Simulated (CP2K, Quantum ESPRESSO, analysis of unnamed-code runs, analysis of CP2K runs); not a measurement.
# Levels of H_i (4-fold void) in SnO2 (P4_2/mnm), rung by rung (CP2K), part 3 of 3

We place the charge-transition levels of H_i (4-fold void) in SnO2 (P4_2/mnm) with atom-centred orbitals, then repeat the energies at other levels of method to see what holds. Model: a cell of 72 host atoms with 1 H put in.

CP2K 2026.2; CP2K Gaussian and plane waves DFT, PBEsol, SR-DZVP basis, GTH potentials; charged supercells in a uniform background, point-charge correction with alignment at far sites; the defect is named by its starting site, which the atom put in leaves on relaxing, at some charges or all; energies and band edges count from a defect-free reference that was run again at each level.

So far, formation energy of the host (eV/atom): step 4 (corrections and levels) -1.49.

### 5. CP2K, HSE06, UZH-DZVP, ADMM, Γ

Level of this step: CP2K Gaussian and plane waves DFT, HSE06, UZH-DZVP basis, GTH potentials, ADMM dz; single point of a defect supercell at fixed charge in a uniform background (CP2K).

PBEsol makes the gap too small and spreads bound carriers. HSE06 mixes in exact exchange, which the auxiliary density matrix method (ADMM) makes affordable here, with the basis and potentials made for hybrids (UZH-DZVP); a short PBE run supplies the starting orbitals and screens the integrals. The structures are kept, so only the electrons respond.

The input, defect.inp:

```
&GLOBAL
  PROJECT defect
  RUN_TYPE ENERGY
  PRINT_LEVEL LOW
&END GLOBAL
&FORCE_EVAL
  METHOD QS
  &DFT
    BASIS_SET_FILE_NAME BASIS_MOLOPT_UZH
    BASIS_SET_FILE_NAME BASIS_ADMM_UZH
    POTENTIAL_FILE_NAME POTENTIAL_UZH
    CHARGE -1
    &AUXILIARY_DENSITY_MATRIX_METHOD
      ADMM_TYPE ADMM2
      EXCH_CORRECTION_FUNC PBEX
    &END AUXILIARY_DENSITY_MATRIX_METHOD
    WFN_RESTART_FILE_NAME start-RESTART.wfn
    &MGRID
      CUTOFF 500
      REL_CUTOFF 45
      NGRIDS 5
    &END MGRID
    &QS
      METHOD GPW
      MIN_PAIR_LIST_RADIUS -1
      EPS_DEFAULT 1.0E-10
    &END QS
    &SCF
      SCF_GUESS RESTART
      EPS_SCF 1.0E-6
      MAX_SCF 16
      &OT ON
        MINIMIZER DIIS
        PRECONDITIONER FULL_SINGLE_INVERSE
        ENERGY_GAP 0.001
      &END OT
      &OUTER_SCF ON
        EPS_SCF 1.0E-6
        MAX_SCF 12
      &END OUTER_SCF
    &END SCF
    &XC
      &XC_FUNCTIONAL
        &HYB_GGA_XC_HSE06
        &END HYB_GGA_XC_HSE06
      &END XC_FUNCTIONAL
      &HF
        FRACTION 0.25
        &SCREENING
          EPS_SCHWARZ 1.0E-6
          SCREEN_ON_INITIAL_P T
        &END SCREENING
        &MEMORY
          MAX_MEMORY 1265
        &END MEMORY
        &INTERACTION_POTENTIAL
          POTENTIAL_TYPE SHORTRANGE
          OMEGA 0.11
        &END INTERACTION_POTENTIAL
      &END HF
    &END XC
    &PRINT
      &MULLIKEN ON
        &EACH
          QS_SCF 0
          GEO_OPT 0
          CELL_OPT 0
          MD 0
        &END EACH
        ADD_LAST NUMERIC
      &END MULLIKEN
      &MO_CUBES ON
        NHOMO 8
        NLUMO 5
        WRITE_CUBE F
        &EACH
          QS_SCF 0
          GEO_OPT 0
          CELL_OPT 0
          MD 0
        &END EACH
        ADD_LAST NUMERIC
      &END MO_CUBES
      &E_DENSITY_CUBE ON
        STRIDE 2 2 2
        &EACH
          QS_SCF 0
          GEO_OPT 0
          CELL_OPT 0
          MD 0
        &END EACH
        ADD_LAST NUMERIC
      &END E_DENSITY_CUBE
      &V_HARTREE_CUBE ON
        STRIDE 2 2 2
        &EACH
          QS_SCF 0
          GEO_OPT 0
          CELL_OPT 0
          MD 0
        &END EACH
        ADD_LAST NUMERIC
      &END V_HARTREE_CUBE
    &END PRINT
  &END DFT
  &SUBSYS
    &CELL
      A 9.5296360000 0.0000000000 0.0000000000
      B 0.0000000000 9.5296360000 0.0000000000
      C 0.0000000000 0.0000000000 9.6224994000
      PERIODIC XYZ
    &END CELL
    &COORD
      Sn  2.3806720000 2.3929620000 1.5861960000
      Sn  0.0118670000 0.0170760000 -0.0207400000
[... 12 atom lines left out ...]
      O   0.7222410000 3.5610820000 7.9970280000
[... 1 atom line left out ...]
      O   1.4860750000 1.4629020000 6.4148730000
[... 31 atom lines left out ...]
      Sn  7.0593440000 2.3655230000 8.0107380000
[... 2 atom lines left out ...]
      O   8.7485240000 1.1310810000 7.9940220000
[... 1 atom line left out ...]
      O   8.0374310000 3.3187100000 6.4148490000
[... 18 atom lines left out ...]
      H   0.1143500000 2.7417520000 7.9891460000
    &END COORD
    &KIND Sn
      BASIS_SET DZVP-MOLOPT-PBE0-GTH-q4
      POTENTIAL GTH-PBE0-q4
      BASIS_SET AUX_FIT admm-dz-q4
    &END KIND
    &KIND O
      BASIS_SET DZVP-MOLOPT-PBE0-GTH-q6
      POTENTIAL GTH-PBE0-q6
      BASIS_SET AUX_FIT admm-dz-q6
    &END KIND
    &KIND H
      BASIS_SET DZVP-MOLOPT-PBE0-GTH-q1
      POTENTIAL GTH-PBE0-q1
      BASIS_SET AUX_FIT admm-dz-q1
    &END KIND
    &PRINT
      &ATOMIC_COORDINATES ON
      &END ATOMIC_COORDINATES
      &CELL ON
      &END CELL
    &END PRINT
  &END SUBSYS
  &PRINT
    &FORCES ON
    &END FORCES
  &END PRINT
&END FORCE_EVAL
```

The input, start.inp:

```
&GLOBAL
  PROJECT start
  RUN_TYPE ENERGY
  PRINT_LEVEL LOW
&END GLOBAL
&FORCE_EVAL
  METHOD QS
  &DFT
    BASIS_SET_FILE_NAME BASIS_MOLOPT_UZH
    BASIS_SET_FILE_NAME BASIS_ADMM_UZH
    POTENTIAL_FILE_NAME POTENTIAL_UZH
    CHARGE -1
    &MGRID
      CUTOFF 500
      REL_CUTOFF 45
      NGRIDS 5
    &END MGRID
    &QS
      METHOD GPW
      EPS_DEFAULT 1.0E-10
    &END QS
    &SCF
      SCF_GUESS ATOMIC
      EPS_SCF 1.0E-4
      MAX_SCF 16
      &OT ON
        MINIMIZER DIIS
        PRECONDITIONER FULL_ALL
        ENERGY_GAP 0.001
      &END OT
      &OUTER_SCF ON
        EPS_SCF 1.0E-4
        MAX_SCF 12
      &END OUTER_SCF
    &END SCF
    &XC
      &XC_FUNCTIONAL PBE
      &END XC_FUNCTIONAL
    &END XC
    &PRINT
      &MULLIKEN ON
        &EACH
          QS_SCF 0
          GEO_OPT 0
          CELL_OPT 0
          MD 0
        &END EACH
        ADD_LAST NUMERIC
      &END MULLIKEN
      &MO_CUBES ON
        NHOMO 8
        NLUMO 5
        WRITE_CUBE F
        &EACH
          QS_SCF 0
          GEO_OPT 0
          CELL_OPT 0
          MD 0
        &END EACH
        ADD_LAST NUMERIC
      &END MO_CUBES
    &END PRINT
  &END DFT
  &SUBSYS
    &CELL
      A 9.5296360000 0.0000000000 0.0000000000
      B 0.0000000000 9.5296360000 0.0000000000
      C 0.0000000000 0.0000000000 9.6224994000
      PERIODIC XYZ
    &END CELL
    &COORD
      Sn  2.3806720000 2.3929620000 1.5861960000
      Sn  0.0118670000 0.0170760000 -0.0207400000
[... 12 atom lines left out ...]
      O   0.7222410000 3.5610820000 7.9970280000
[... 1 atom line left out ...]
      O   1.4860750000 1.4629020000 6.4148730000
[... 31 atom lines left out ...]
      Sn  7.0593440000 2.3655230000 8.0107380000
[... 2 atom lines left out ...]
      O   8.7485240000 1.1310810000 7.9940220000
[... 1 atom line left out ...]
      O   8.0374310000 3.3187100000 6.4148490000
[... 18 atom lines left out ...]
      H   0.1143500000 2.7417520000 7.9891460000
    &END COORD
    &KIND Sn
      BASIS_SET DZVP-MOLOPT-PBE0-GTH-q4
      POTENTIAL GTH-PBE0-q4
    &END KIND
    &KIND O
      BASIS_SET DZVP-MOLOPT-PBE0-GTH-q6
      POTENTIAL GTH-PBE0-q6
    &END KIND
    &KIND H
      BASIS_SET DZVP-MOLOPT-PBE0-GTH-q1
      POTENTIAL GTH-PBE0-q1
    &END KIND
    &PRINT
      &ATOMIC_COORDINATES ON
      &END ATOMIC_COORDINATES
      &CELL ON
      &END CELL
    &END PRINT
  &END SUBSYS
  &PRINT
    &FORCES ON
    &END FORCES
  &END PRINT
&END FORCE_EVAL
```

Command:

```bash
$ OMP_NUM_THREADS=1 cp2k.psmp -i start.inp -o start.out
$ OMP_NUM_THREADS=1 cp2k.psmp -i defect.inp -o defect.out
```

Numbers of over 12 decimals in the logs are rounded to 6 here.

Log:

```text
CP2K| version string:                                       CP2K version 2026.2
 CP2K| Input file name                                                defect.inp

[...]
GLOBAL| Basis set file name                                    BASIS_MOLOPT_UZH
 GLOBAL| Potential file name                                       POTENTIAL_UZH
[...]
GLOBAL| Project name                                                     defect
 GLOBAL| Run type                                                         ENERGY
[...]
GLOBAL| Total number of message passing processes                             1
 GLOBAL| Number of threads for this process                                    1
[...]
CELL| Volume [angstrom^3]:                                           873.857298
 CELL| Vector a [angstrom]:       9.530     0.000     0.000   |a| =     9.529636
 CELL| Vector b [angstrom]:       0.000     9.530     0.000   |b| =     9.529636
 CELL| Vector c [angstrom]:       0.000     0.000     9.622   |c| =     9.622499
 CELL| Angle (b,c), alpha [degree]:                                    90.000000
 CELL| Angle (a,c), beta  [degree]:                                    90.000000
 CELL| Angle (a,b), gamma [degree]:                                    90.000000
 CELL| Numerically orthorhombic:                                             YES
 CELL| Periodicity                                                           XYZ

[...]
TOTAL NUMBERS AND MAXIMUM NUMBERS

  Total number of            - Atomic kinds:                                   3
                             - Atoms:                                         73
                             - Shell sets:                                    73
[...]
Hartree-Fock Exchange energy:                               -36.018393

  Total energy:                                              -853.896048

  outer SCF iter =    1 RMS gradient =   0.67E-06 energy =       -853.8960484167
  outer SCF loop converged in   1 iterations or   10 steps

 The electron density is written in Cube    file format to the file:

 defect-ELECTRON_DENSITY-1_0.cube

 !-----------------------------------------------------------------------------!
                     Mulliken Population Analysis

 #  Atom  Element  Kind  Atomic population                           Net charge
       1     Sn       1          1.876201                              2.123799
       2     Sn       1          1.887396                              2.112604
       3     O        2          7.080198                             -1.080198
[...]
72     O        2          7.091012                             -1.091012
      73     H        3          0.718472                              0.281528
 # Total charge                            386.000000                 -1.000000

 !-----------------------------------------------------------------------------!

  Eigenvalues of the occupied subspace spin            1
 ---------------------------------------------
      -0.66537388     -0.62820301     -0.60613685     -0.60230479
      -0.60205314     -0.60137157     -0.60071996     -0.59615869
      -0.58827392     -0.58563836     -0.58340524     -0.58186213
[...]
0.11309913      0.11368247      0.11407590      0.13279309
       0.20436792
 Fermi Energy [eV] :    5.561134

  Using OT eigensolver for additional unoccupied orbitals spin            1
  Lowest Eigenvalues of the unoccupied subspace spin            1
 -----------------------------------------------------
 OT| Eigensolver reached convergence in 135 iterations
       0.33362945      0.33661938      0.33871592      0.33943839
       0.35074752

 HOMO - LUMO gap [eV] :    3.517385

 ENERGY| Total FORCE_EVAL ( QS ) energy [hartree]           -853.896048
```

By state, in eV; the first energy still holds the atoms taken out or put in:

| charge | moment (μB) | energy over the host, electrons at the valence top | point-charge term | potential shift at far sites | its spread | correction |
| --- | --- | --- | --- | --- | --- | --- |
| −1 | 0 | -14.247 | 0.169 | 0.159 | 0.092 | 0.010 |
| 0 | 1 | -16.357 | 0.000 | - | - | 0.000 |
| +1 | 0 | -18.482 | 0.169 | 0.014 | 0.074 | 0.183 |

Against the first level the gap goes from 0.78 to 2.24 eV, and the level that moves most, (+1/0), from 0.61 to 1.94 eV; counted from the conduction bottom it moves by 0.14 eV, so it follows the conduction band more closely, by this count alone (no common zero is set between the two levels of method). At charge 0, 35 % of the majority spin lies within 4 Å of the centre, against 33 % for an even spread, which points to a carrier spread as in a band; the levels next to it are then no levels of a bound state.

### 6. Side by side

Gap and levels in eV, each above its own valence top:

| level of method | gap | (+1/0) | (0/−1) | runs |
| --- | --- | --- | --- | --- |
| CP2K, PBEsol, SR-DZVP, Γ | 0.78 | 0.61 | 0.81 | relaxations |
| CP2K, HSE06, UZH-DZVP, ADMM, Γ | 2.24 | 1.94 | 2.12 | single points |

Values below zero or above the gap of their row lie outside the gap.

Formation energies in eV with the Fermi level at the valence top and the elements as references, each run at its own level:

| level of method | +1 | 0 | −1 |
| --- | --- | --- | --- |
| CP2K, PBEsol, SR-DZVP, Γ | -1.70 | -1.08 | -0.28 |
| CP2K, HSE06, UZH-DZVP, ADMM, Γ | -2.42 | -0.48 | 1.64 |

### 7. Results

```json
{"gap of the host (CP2K, PBEsol)": "0.78 eV", "gap with HSE06": "2.24 eV", "level (plus 1/0), CP2K, PBEsol, SR-DZVP, Γ": "0.61 eV above the valence top, near a band edge before or after the correction", "level (0/minus 1), CP2K, PBEsol, SR-DZVP, Γ": "0.81 eV above the valence top, near a band edge before or after the correction", "level (plus 1/0), CP2K, HSE06, UZH-DZVP, ADMM, Γ": "1.94 eV above the valence top, near a band edge before or after the correction", "level (0/minus 1), CP2K, HSE06, UZH-DZVP, ADMM, Γ": "2.12 eV above the valence top, near a band edge before or after the correction"}
```

At the level trusted most (CP2K, HSE06, UZH-DZVP, ADMM, Γ) the charge changes at 1.94 eV (+1/0) and 2.12 eV (0/−1) above the valence top, in a gap of 2.24 eV. Without the point-charge correction (+1/0) and (0/−1) would lie near a band edge or past it, so the depth rests on a correction that holds for a bound carrier alone. At charge 0, 35 % of the majority spin on the atoms lies within 4 Å of the centre, against 33 % for an even spread over the atoms of the kind that holds most of it, so that carrier is spread as in a band, and the levels next to it are no levels of a bound state. (0/−1) lies within 0.15 eV of a band edge, so whether the charge beyond is stable at all is within the error of the correction. HSE06, with its own basis and potentials, opens the gap by 1.47 eV, and the levels move by 1.31 to 1.33 eV against the valence top; a relaxation under the hybrid, not done here, would move them further. CP2K warns that the screened exchange reaches further than half the cell and that total energies may suffer; neither this nor the small auxiliary basis was tested against a larger cell or plane waves, so the hybrid's gap and levels are rough. Only the charges −1, 0 and +1 were placed; others may be stable too. Limits: sampling at the zone centre alone can move energies of charged and open-shell states by tenths of an eV or more in cells of this size; where a gas molecule sets a chemical potential or the host's formation energy, its binding is uncorrected; spin–orbit coupling, which can matter with heavy atoms, is left out.

Calculation against experiment:

| quantity | measured | CP2K HSE06 | CP2K PBEsol |
| --- | --- | --- | --- |
| band gap (least gap of the host) (eV) | 3.6 | 2.24 (-1.36 eV) | 0.78 (-2.82 eV) |

Measured values from pmc:11656248 (2024).

How well it matches: For the band gap, of the levels listed nearest comes CP2K HSE06 (-1.36 eV) and farthest CP2K PBEsol (-2.82 eV). Local and semilocal functionals usually give gaps below the measured ones. Spin-orbit coupling, left out here, can change the gap with such heavy elements. Zero-point and thermal motion shift the measured gap.

[Logs are printed without paths, hosts, clocks, repeated set-up lines and the standing remarks that a program may print on its own settings, such as how far it seeks lower states.]

[Hosts, paths, dates, database ids (printed as entryN), source tags and the programs' standing remarks are cut or masked in the printed files.]

[For some hosts the program warned that the k-mesh of the response run may be too coarse for force constants and the static dielectric constant; such warnings are not shown here.]

[Charge tables in the logs are Mulliken or Hirshfeld populations, whose sizes and signs can differ; where basis functions stand at a vacancy, SIESTA counts their charge against the missing atom's valence.]

[In relaxation paths of CP2K, step 0 can be the structure after the first move, since the trajectory file begins there, and the last row can be the final structure solved once more.]

[This study's Quantum ESPRESSO runs used version 7.5.]
